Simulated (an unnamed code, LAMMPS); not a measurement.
## Which site? a vacancy of Zn in amorphous Zn13Cd21Se12S22 (68 atoms)

Aim: make a vacancy of Zn at several sites of amorphous Zn13Cd21Se12S22 (68 atoms), relax each, and compare their energies.

Calculated with the unnamed code; Kohn-Sham DFT, PBE, PAW (set soft_1, large core), plane waves.

## Step 1: Set-up

The cell holds 68 atoms: 13 Zn, 21 Cd, 12 Se and 22 S. Cell: a = 11.980 Å, b = 11.980 Å, c = 11.980 Å, α = 90.0°, β = 90.0°, γ = 90.0°. 68 atoms (13 Zn, 21 Cd, 12 Se, 22 S) placed at random at 4.7 g/cm³, melted at 2500 K for 10 ps at fixed volume with the Stillinger-Weber II-VI potential (Zhou et al., Phys. Rev. B 88, 085309 (2013)). Quenched from 2500 K to 300 K at 100 K/ps and fixed volume, annealed at 700 K for 50 ps, held 5 ps.

What the set-up can't give: The quench rate of 100 K/ps is many orders above laboratory rates, so the cell is likely richer in defects and strain than a real sample. The network of bonds at the start is that of the classical potential that made the cell, and needn't be the one that DFT or experiment would give. Sampling is at Γ alone, for a cell whose shortest periodic width is 12 Å.

## Step 2: Single point at the start

A single point comes first, to see the forces before anything moves.

The input, input.yaml:

```yaml
crystal:
  lattice:
    - [11.9802, 0.0, 0.0]
    - [0.0, 11.9802, 0.0]
    - [0.0, 0.0, 11.9802]
  atoms:
    - { symbol: Zn, position: [0.92978, 0.02787, 0.54941] }
    - { symbol: Zn, position: [0.82399, 0.34095, 0.57095] }
    - { symbol: Zn, position: [0.12393, 0.9833, 0.74483] }
    - { symbol: Zn, position: [0.10756, 0.63445, 0.81556] }
    - { symbol: Zn, position: [0.02978, 0.59025, 0.13943] }
    - { symbol: Zn, position: [0.30888, 0.06325, 0.85446] }
    - { symbol: Zn, position: [0.89925, 0.10206, 0.10436] }
    - { symbol: Zn, position: [0.05081, 0.23156, 0.80642] }
    - { symbol: Zn, position: [0.93488, 0.44246, 0.99468] }
    - { symbol: Zn, position: [0.67238, 0.50361, 0.82964] }
    - { symbol: Zn, position: [0.67644, 0.80982, 0.65139] }
    - { symbol: Zn, position: [0.24973, 0.83518, 0.59641] }
    - { symbol: Zn, position: [0.65965, 0.57553, 0.40991] }
    - { symbol: Cd, position: [0.34308, 0.45346, 0.26482] }
    - { symbol: Cd, position: [0.65538, 0.32623, 0.17704] }
    - { symbol: Cd, position: [0.51008, 0.31574, 0.54956] }
    - { symbol: Cd, position: [0.72982, 0.9041, 0.33634] }
    - { symbol: Cd, position: [0.15814, 0.41631, 0.55469] }
    - { symbol: Cd, position: [0.9528, 0.40026, 0.28519] }
    - { symbol: Cd, position: [0.3229, 0.39741, 0.91043] }
    - { symbol: Cd, position: [0.64679, 0.12825, 0.83237] }
    - { symbol: Cd, position: [0.71943, 0.68534, 0.10148] }
    - { symbol: Cd, position: [0.19857, 0.20208, 0.12523] }
    - { symbol: Cd, position: [0.50037, 0.98426, 0.13676] }
    - { symbol: Cd, position: [0.98068, 0.66344, 0.50288] }
    - { symbol: Cd, position: [0.16379, 0.86321, 0.05749] }
    - { symbol: Cd, position: [0.40129, 0.68172, 0.25005] }
    - { symbol: Cd, position: [0.25376, 0.12316, 0.43392] }
    - { symbol: Cd, position: [0.44, 0.75264, 0.89498] }
    - { symbol: Cd, position: [0.09289, 0.86635, 0.32644] }
    - { symbol: Cd, position: [0.40917, 0.8154, 0.45596] }
    - { symbol: Cd, position: [0.88978, 0.82228, 0.90874] }
    - { symbol: Cd, position: [0.60161, 0.08758, 0.4935] }
    - { symbol: Cd, position: [0.42162, 0.54612, 0.61777] }
    - { symbol: Se, position: [0.20829, 0.6293, 0.62742] }
    - { symbol: Se, position: [0.13515, 0.64725, 0.31809] }
    - { symbol: Se, position: [0.57313, 0.16834, 0.04937] }
    - { symbol: Se, position: [0.19183, 0.56442, 0.98774] }
    - { symbol: Se, position: [0.67315, 0.33208, 0.71337] }
    - { symbol: Se, position: [0.47407, 0.54558, 0.82736] }
    - { symbol: Se, position: [0.73607, 0.47696, 0.0308] }
    - { symbol: Se, position: [0.15416, 0.31075, 0.32403] }
    - { symbol: Se, position: [0.83791, 0.84306, 0.52789] }
    - { symbol: Se, position: [0.55265, 0.41833, 0.35206] }
    - { symbol: Se, position: [0.44641, 0.02043, 0.35911] }
    - { symbol: Se, position: [0.37282, 0.3247, 0.09152] }
    - { symbol: S, position: [0.91448, 0.74537, 0.10501] }
    - { symbol: S, position: [0.01467, 0.25113, 0.00442] }
    - { symbol: S, position: [0.60948, 0.84277, 0.99837] }
    - { symbol: S, position: [0.55199, 0.6899, 0.54696] }
    - { symbol: S, position: [0.62474, 0.71937, 0.27185] }
    - { symbol: S, position: [0.23978, 0.23686, 0.80291] }
    - { symbol: S, position: [0.58606, 0.98692, 0.67957] }
    - { symbol: S, position: [0.81043, 0.16541, 0.4712] }
    - { symbol: S, position: [0.84559, 0.50476, 0.44203] }
    - { symbol: S, position: [0.82861, 0.2354, 0.23491] }
    - { symbol: S, position: [0.93545, 0.54859, 0.82271] }
    - { symbol: S, position: [0.30805, 0.26614, 0.57367] }
    - { symbol: S, position: [0.73995, 0.69761, 0.8065] }
    - { symbol: S, position: [0.29256, 0.02491, 0.04331] }
    - { symbol: S, position: [0.08606, 0.8253, 0.85624] }
    - { symbol: S, position: [0.31154, 0.71891, 0.0561] }
    - { symbol: S, position: [0.12934, 0.9778, 0.51092] }
    - { symbol: S, position: [0.98675, 0.3668, 0.67753] }
    - { symbol: S, position: [0.92414, 0.94815, 0.23988] }
    - { symbol: S, position: [0.94877, 0.06608, 0.74444] }
    - { symbol: S, position: [0.37033, 0.9022, 0.74683] }
    - { symbol: S, position: [0.80026, 0.0207, 0.95122] }
kpoints:
  mp_grid: { grid: [1, 1, 1] }
hamiltonian:
  xc: pbe
  pseudopotentials: { kind: paw, core: large, paw: { folder: soft_1 } }
scf:
  occupations: { method: fermi_dirac, width: 0.05 }
output:
  forces: true
```

Command:

```sh
dft run input.yaml --threads 4 --pin off --max-ram 8192MiB --backend cpu --events-out ev --progress --plain --runs-dir out
```

Numbers of over 12 decimals in the logs are rounded to 6 here.

Output:

```text
[...]
Pseudopotentials: kind: paw
Pseudopotential: Zn, paw, valence charge 12, recommended cutoff 420 eV (normal), soft_1/Zn.paw
Pseudopotential: Cd, paw, valence charge 20, recommended cutoff 420 eV (normal), soft_1/Cd.paw
Pseudopotential: Se, paw, valence charge 6, recommended cutoff 420 eV (normal), soft_1/Se.paw#standard-large-core
Pseudopotential: S, paw, valence charge 6, recommended cutoff 420 eV (normal), soft_1/S.paw
[...]
Crystal: 68 atoms, lattice volume = 1719.461 Å³
Basis set: ecut = 420 eV, 33401 PW (Γ), exchange–correlation on 162×162×162 points (8 copies of the dense FFT grid, shifted against one another)
Bands: 458, of which v1, the nominal top of the filled ones, is band 390 counted from 1 (389 counted from 0)
Symmetry: 1 space group operations
Space group: P1 (ITA 1), of the structure as read, at distance tolerance 1.2e-4 Å
k-points: 1
[...]
Initial density: superposition of atomic densities (chi_scale 0.1, normalization cell, long waves kept (reshape's long-wave potential 0.59 eV rms))
Initial wavefunctions: pseudopotential atomic-orbital guess
[...]
SCF iter   1: F=—  HF=-267303.866479 eV  |F-HF|=—  |Δ(HF+E_count)|=         —  Δρ=3.22e-2  dr2=4.99e1  ethr=3.10e-3  ⟨swp⟩=7.0  Hψ=1913  notcnv=0  defer=44
preconditioner: auto → LDOS  [metal: Δε(μ)=0.061 eV  Ē_g=10.218 eV  σ=0.050 eV  W_gap=0.29  n_scr=388 (ndim 8)  ℏωp=22.2 eV  f_vac=0.065  D(μ)=21.52/eV (n_scr^D=92)  β→1.0]
SCF iter   2: F=—  HF=-267303.535832 eV  |F-HF|=—  |Δ(HF+E_count)|=   3.31e-1  Δρ=3.19e-2  dr2=3.25e1  ethr=3.10e-3  ⟨swp⟩=3.0  Hψ=947  notcnv=0  defer=50
SCF iter   3: F=—  HF=-267297.120687 eV  |F-HF|=—  |Δ(HF+E_count)|=    6.42e0  Δρ=8.34e-3  dr2=2.26e0  ethr=3.10e-3  ⟨swp⟩=3.0  Hψ=917  notcnv=0  defer=52
SCF iter   4: F=—  HF=-267296.773588 eV  |F-HF|=—  |Δ(HF+E_count)|=   3.47e-1  Δρ=3.02e-3  dr2=2.95e-1  ethr=2.90e-4  ⟨swp⟩=3.0  Hψ=811  notcnv=0  defer=46
automatic band count: iteration 4 solves 452 bands in place of 458: the levels show a gap, and the empty bands left out lie too high to hold charge; the band table lists the bands solved (type scf.n_extra_bands for more)
SCF iter   5: F=—  HF=-267296.736225 eV  |F-HF|=—  |Δ(HF+E_count)|=   3.74e-2  Δρ=1.59e-3  dr2=8.54e-2  ethr=3.78e-5  ⟨swp⟩=5.0  Hψ=1154  notcnv=0  defer=52
automatic band count: iteration 5 solves 458 bands in place of 452: the levels no longer show a gap clear of their residuals, so the SCF keeps every band
SCF iter   6: F=—  HF=-267296.729200 eV  |F-HF|=—  |Δ(HF+E_count)|=   7.02e-3  Δρ=1.10e-3  dr2=2.44e-2  ethr=1.10e-5  ⟨swp⟩=2.0  Hψ=693  notcnv=0  defer=52
SCF iter   7: F=—  HF=-267296.725000 eV  |F-HF|=—  |Δ(HF+E_count)|=   4.20e-3  Δρ=4.13e-4  dr2=7.70e-3  ethr=3.12e-6  ⟨swp⟩=3.0  Hψ=604  notcnv=0  defer=52
[...]
SCF iter  16: F=—  HF=-267296.726226 eV  |F-HF|=—  |Δ(HF+E_count)|=   5.56e-8  Δρ=1.83e-6  dr2=1.10e-7  ethr=1.28e-11  ⟨swp⟩=5.0  Hψ=1671  notcnv=0
SCF iter  17: F=-267296.726226 eV  HF=-267296.726226 eV  |F-HF|=3.33e-8  |Δ(HF+E_count)|=   1.86e-9  Δρ=1.12e-6  dr2=4.18e-8  ethr=1.28e-11  ⟨swp⟩=4.0  Hψ=1156  notcnv=0
SCF 1 converged in 17 iterations: F = -267296.726226 eV  dr2 = 4.18e-8
[...]
SCF converged after 17 iterations
Free energy (F): -267296.726226 eV
Harris-Foulkes:  -267296.726226 eV  (|F-HF|=3.33e-8)
Internal energy: -267296.559470 eV  (E = F + TS)
E sigma→0 (E₀):  -267296.642848 eV
Entropy (-TS):   -0.166756 eV (-2.452 meV/atom)
Fermi energy:    6.681705 eV
--- Per-component energies (eV) ---
[...]
Σ components = -267296.726226   (vs F -267296.726226, Δ=0.00e0)
--- Forces (eV/Å), atoms counted from 1 ---
  atom   1  Zn    -0.30067543     0.38264027     0.43679387
  atom   2  Zn     0.27219978    -0.25510250    -0.16084965
  atom   3  Zn    -0.61315842    -0.44325322    -0.08017140
  atom   4  Zn    -0.07724657     0.11020512    -0.20911050
[...]
atom  68  S      0.32414775     0.14715857     0.20520760
  max |Σ_I F_I| component: 4.18e-6 eV/Å
```

It took 32 s on 4 threads of Intel Xeon Platinum 8488C (Sapphire Rapids), shared host; peak memory 2.5 GiB.

The program notes that potentials were chosen by core size.

The r.m.s. force at the start is 0.45 eV/Å.

## Step 3: Relaxation

The atoms are relaxed in the fixed cell, aiming at the force tolerance of the input.

The input, input.yaml:

```yaml
crystal:
  lattice:
    - [11.9802, 0.0, 0.0]
    - [0.0, 11.9802, 0.0]
    - [0.0, 0.0, 11.9802]
  atoms:
    [... the 68 atom lines of step 2 ...]
kpoints:
  mp_grid: { grid: [1, 1, 1] }
hamiltonian:
  xc: pbe
  pseudopotentials: { kind: paw, core: large, paw: { folder: soft_1 } }
scf:
  occupations: { method: fermi_dirac, width: 0.05 }
output:
  forces: true
relax:
  f_tol: 0.05
  max_steps: 120
```

Output:

```text
[...]
Crystal: 68 atoms, lattice volume = 1719.461 Å³
Basis set: ecut = 420 eV, 33401 PW (Γ), exchange–correlation on 162×162×162 points (8 copies of the dense FFT grid, shifted against one another)
Bands: 468, of which v1, the nominal top of the filled ones, is band 390 counted from 1 (389 counted from 0)
Symmetry: 1 space group operations
[...]
k-points: 1
[...]
SCF iter   1: F=—  HF=-267303.865867 eV  |F-HF|=—  |Δ(HF+E_count)|=         —  Δρ=3.22e-2  dr2=4.99e1  ethr=3.10e-3  ⟨swp⟩=8.0  Hψ=2124  notcnv=0  defer=55
[...]
SCF iter  11: F=—  HF=-267296.726246 eV  |F-HF|=—  |Δ(HF+E_count)|=   7.44e-5  Δρ=6.00e-5  dr2=1.30e-4  ethr=6.37e-8  ⟨swp⟩=2.0  Hψ=686  notcnv=0  defer=62
SCF iter  12: F=-267296.726202 eV  HF=-267296.726231 eV  |F-HF|=2.81e-5  |Δ(HF+E_count)|=   1.56e-5  Δρ=2.99e-5  dr2=3.43e-5  ethr=8.01e-9  ⟨swp⟩=3.0  Hψ=1629  notcnv=0
SCF 1 converged in 12 iterations: F = -267296.726202 eV  dr2 = 3.43e-5
[...]
relax step   1: F+E_penalty+E_count = -267296.72620239 eV  Δ(F+E_penalty+E_count) = +0.000e0 eV  max|allowed force component| = 1.488e0 eV/Å  Δτ_max = 0.0000 Å  (12 SCF iters, dr2 threshold 6.25e-5 eV, accepted)
[...]
relax step   2: F+E_penalty+E_count = -267299.43404243 eV  Δ(F+E_penalty+E_count) = -2.708e0 eV  max|allowed force component| = 8.543e-1 eV/Å  Δτ_max = 0.1948 Å  (8 SCF iters, dr2 threshold 1.00e-4 eV, accepted)
[...]
relax step   3: F+E_penalty+E_count = -267300.89683316 eV  Δ(F+E_penalty+E_count) = -1.463e0 eV  max|allowed force component| = 6.655e-1 eV/Å  Δτ_max = 0.2000 Å  (10 SCF iters, dr2 threshold 4.56e-5 eV, accepted)
relax step   4: F+E_penalty+E_count = -267302.13625218 eV  Δ(F+E_penalty+E_count) = -1.239e0 eV  max|allowed force component| = 8.463e-1 eV/Å  Δτ_max = 0.1949 Å  (7 SCF iters, dr2 threshold 1.00e-4 eV, accepted)
relax step   5: F+E_penalty+E_count = -267302.86756066 eV  Δ(F+E_penalty+E_count) = -7.313e-1 eV  max|allowed force component| = 3.730e-1 eV/Å  Δτ_max = 0.1948 Å  (7 SCF iters, dr2 threshold 1.00e-4 eV, accepted)
relax step   6: F+E_penalty+E_count = -267303.39225071 eV  Δ(F+E_penalty+E_count) = -5.247e-1 eV  max|allowed force component| = 4.046e-1 eV/Å  Δτ_max = 0.1978 Å  (7 SCF iters, dr2 threshold 2.70e-5 eV, accepted)
relax step   7: F+E_penalty+E_count = -267303.76213404 eV  Δ(F+E_penalty+E_count) = -3.699e-1 eV  max|allowed force component| = 3.536e-1 eV/Å  Δτ_max = 0.1915 Å  (7 SCF iters, dr2 threshold 3.18e-5 eV, accepted)
relax step   8: F+E_penalty+E_count = -267304.11425864 eV  Δ(F+E_penalty+E_count) = -3.521e-1 eV  max|allowed force component| = 2.892e-1 eV/Å  Δτ_max = 0.1955 Å  (6 SCF iters, dr2 threshold 9.55e-5 eV, accepted)
relax step   9: F+E_penalty+E_count = -267304.42216677 eV  Δ(F+E_penalty+E_count) = -3.079e-1 eV  max|allowed force component| = 3.656e-1 eV/Å  Δτ_max = 0.1955 Å  (6 SCF iters, dr2 threshold 5.59e-5 eV, accepted)
relax step  10: F+E_penalty+E_count = -267304.71512048 eV  Δ(F+E_penalty+E_count) = -2.930e-1 eV  max|allowed force component| = 2.674e-1 eV/Å  Δτ_max = 0.1914 Å  (6 SCF iters, dr2 threshold 8.94e-5 eV, accepted)
relax step  11: F+E_penalty+E_count = -267304.92523537 eV  Δ(F+E_penalty+E_count) = -2.101e-1 eV  max|allowed force component| = 1.546e-1 eV/Å  Δτ_max = 0.1951 Å  (6 SCF iters, dr2 threshold 3.82e-5 eV, accepted)
relax step  12: F+E_penalty+E_count = -267305.14688721 eV  Δ(F+E_penalty+E_count) = -2.217e-1 eV  max|allowed force component| = 1.621e-1 eV/Å  Δτ_max = 0.1950 Å  (7 SCF iters, dr2 threshold 7.99e-6 eV, accepted)
relax step  13: F+E_penalty+E_count = -267305.29231787 eV  Δ(F+E_penalty+E_count) = -1.454e-1 eV  max|allowed force component| = 2.197e-1 eV/Å  Δτ_max = 0.1931 Å  (7 SCF iters, dr2 threshold 8.78e-6 eV, accepted)
relax step  14: F+E_penalty+E_count = -267305.43022249 eV  Δ(F+E_penalty+E_count) = -1.379e-1 eV  max|allowed force component| = 1.280e-1 eV/Å  Δτ_max = 0.2000 Å  (7 SCF iters, dr2 threshold 4.83e-5 eV, accepted)
relax step  15: F+E_penalty+E_count = -267305.55716544 eV  Δ(F+E_penalty+E_count) = -1.269e-1 eV  max|allowed force component| = 1.239e-1 eV/Å  Δτ_max = 0.1993 Å  (8 SCF iters, dr2 threshold 5.57e-6 eV, accepted)
relax step  16: F+E_penalty+E_count = -267305.69272891 eV  Δ(F+E_penalty+E_count) = -1.356e-1 eV  max|allowed force component| = 2.032e-1 eV/Å  Δτ_max = 0.1980 Å  (8 SCF iters, dr2 threshold 5.21e-6 eV, accepted)
relax step  17: F+E_penalty+E_count = -267305.87423331 eV  Δ(F+E_penalty+E_count) = -1.815e-1 eV  max|allowed force component| = 2.237e-1 eV/Å  Δτ_max = 0.1944 Å  (7 SCF iters, dr2 threshold 3.87e-5 eV, accepted)
relax step  18: F+E_penalty+E_count = -267306.01834885 eV  Δ(F+E_penalty+E_count) = -1.441e-1 eV  max|allowed force component| = 2.391e-1 eV/Å  Δτ_max = 0.1931 Å  (6 SCF iters, dr2 threshold 5.01e-5 eV, accepted)
relax step  19: F+E_penalty+E_count = -267306.14147098 eV  Δ(F+E_penalty+E_count) = -1.231e-1 eV  max|allowed force component| = 2.009e-1 eV/Å  Δτ_max = 0.1916 Å  (6 SCF iters, dr2 threshold 5.71e-5 eV, accepted)
relax step  20: F+E_penalty+E_count = -267306.24998788 eV  Δ(F+E_penalty+E_count) = -1.085e-1 eV  max|allowed force component| = 1.193e-1 eV/Å  Δτ_max = 0.1969 Å  (6 SCF iters, dr2 threshold 2.85e-5 eV, accepted)
relax step  21: F+E_penalty+E_count = -267306.35947692 eV  Δ(F+E_penalty+E_count) = -1.095e-1 eV  max|allowed force component| = 9.944e-2 eV/Å  Δτ_max = 0.2000 Å  (7 SCF iters, dr2 threshold 5.01e-6 eV, accepted)
relax step  22: F+E_penalty+E_count = -267306.40181722 eV  Δ(F+E_penalty+E_count) = -4.234e-2 eV  max|allowed force component| = 1.948e-1 eV/Å  Δτ_max = 0.1946 Å  (8 SCF iters, dr2 threshold 3.49e-6 eV, accepted)
relax step  23: F+E_penalty+E_count = -267306.41855866 eV  Δ(F+E_penalty+E_count) = -1.674e-2 eV  max|allowed force component| = 8.541e-2 eV/Å  Δτ_max = 0.0649 Å  (6 SCF iters, dr2 threshold 2.64e-5 eV, accepted)
relax step  24: F+E_penalty+E_count = -267306.44322264 eV  Δ(F+E_penalty+E_count) = -2.466e-2 eV  max|allowed force component| = 8.854e-2 eV/Å  Δτ_max = 0.2000 Å  (10 SCF iters, accepted)
relax step  25: F+E_penalty+E_count = -267306.46098847 eV  Δ(F+E_penalty+E_count) = -1.777e-2 eV  max|allowed force component| = 7.131e-2 eV/Å  Δτ_max = 0.0758 Å  (9 SCF iters, accepted)
relax step  26: F+E_penalty+E_count = -267306.48065890 eV  Δ(F+E_penalty+E_count) = -1.967e-2 eV  max|allowed force component| = 9.093e-2 eV/Å  Δτ_max = 0.1924 Å  (7 SCF iters, dr2 threshold 3.30e-6 eV, accepted)
relax step  27: F+E_penalty+E_count = -267306.49330788 eV  Δ(F+E_penalty+E_count) = -1.265e-2 eV  max|allowed force component| = 8.555e-2 eV/Å  Δτ_max = 0.1939 Å  (7 SCF iters, dr2 threshold 5.36e-6 eV, accepted)
relax step  28: F+E_penalty+E_count = -267306.49038658 eV  Δ(F+E_penalty+E_count) = +2.921e-3 eV  max|allowed force component| = 1.631e-1 eV/Å  Δτ_max = 0.2000 Å  (7 SCF iters, dr2 threshold 6.48e-6 eV, rejected (line search))
relax step  29: F+E_penalty+E_count = -267306.51658886 eV  Δ(F+E_penalty+E_count) = -2.328e-2 eV  max|allowed force component| = 3.305e-2 eV/Å  Δτ_max = 0.1000 Å  (9 SCF iters, accepted)
[...]
relax step  30: F+E_penalty+E_count = -267306.51998687 eV  Δ(F+E_penalty+E_count) = -3.398e-3 eV  max|allowed force component| = 3.983e-2 eV/Å  Δτ_max = 0.0536 Å  (9 SCF iters, accepted)
SCF converged after 9 iterations
Free energy (F): -267306.519987 eV
[...]
Internal energy: -267306.519922 eV  (E = F + TS)
E sigma→0 (E₀):  -267306.519955 eV
Entropy (-TS):   -0.000064 eV (-0.001 meV/atom)
Fermi energy:    6.834822 eV
[...]
Σ components = -267306.519987   (vs F -267306.519987, Δ=0.00e0)
--- Forces (eV/Å), atoms counted from 1 ---
  atom   1  Zn    -0.00386521    -0.01297158    -0.00459643
  atom   2  Zn     0.01207469    -0.00019409     0.00523359
  atom   3  Zn     0.00964896     0.00098635     0.00089613
  atom   4  Zn     0.00635668    -0.00488201     0.00870580
[...]
atom  68  S     -0.01272631     0.00244493    -0.00456005
  max |Σ_I F_I| component: 2.17e-5 eV/Å
--- Relaxed structure (30 steps of the walk, 29 accepted, 0 SCFs on fresh bases) ---
  F+E_penalty+E_count = -267306.51998687 eV   max|allowed force component| = 3.983e-2 eV/Å
  atoms:
    - { symbol: Zn, position: [1.040918, 0.096233, 0.560017] }
    - { symbol: Zn, position: [0.837763, 0.348419, 0.590315] }
    - { symbol: Zn, position: [0.130647, 0.942706, 0.786816] }
    - { symbol: Zn, position: [0.080128, 0.618196, 0.825156] }
[...]
- { symbol: S, position: [0.743344, 0.012140, 0.953197] }
```

Wall time 6.1 min (4 threads); peak memory 2.6 GiB.

The relaxation converged after 30 steps, 9.79 eV below its start, with a largest force component of 0.040 eV/Å.

(Continued in part 2 of 3.)

[Logs are printed without paths, hosts, clocks, repeated set-up lines and the standing remarks that a program may print on its own settings, such as how far it seeks lower states.]

[Hosts, paths, dates, database ids (printed as entryN), source tags and the programs' standing remarks are cut or masked in the printed files.]
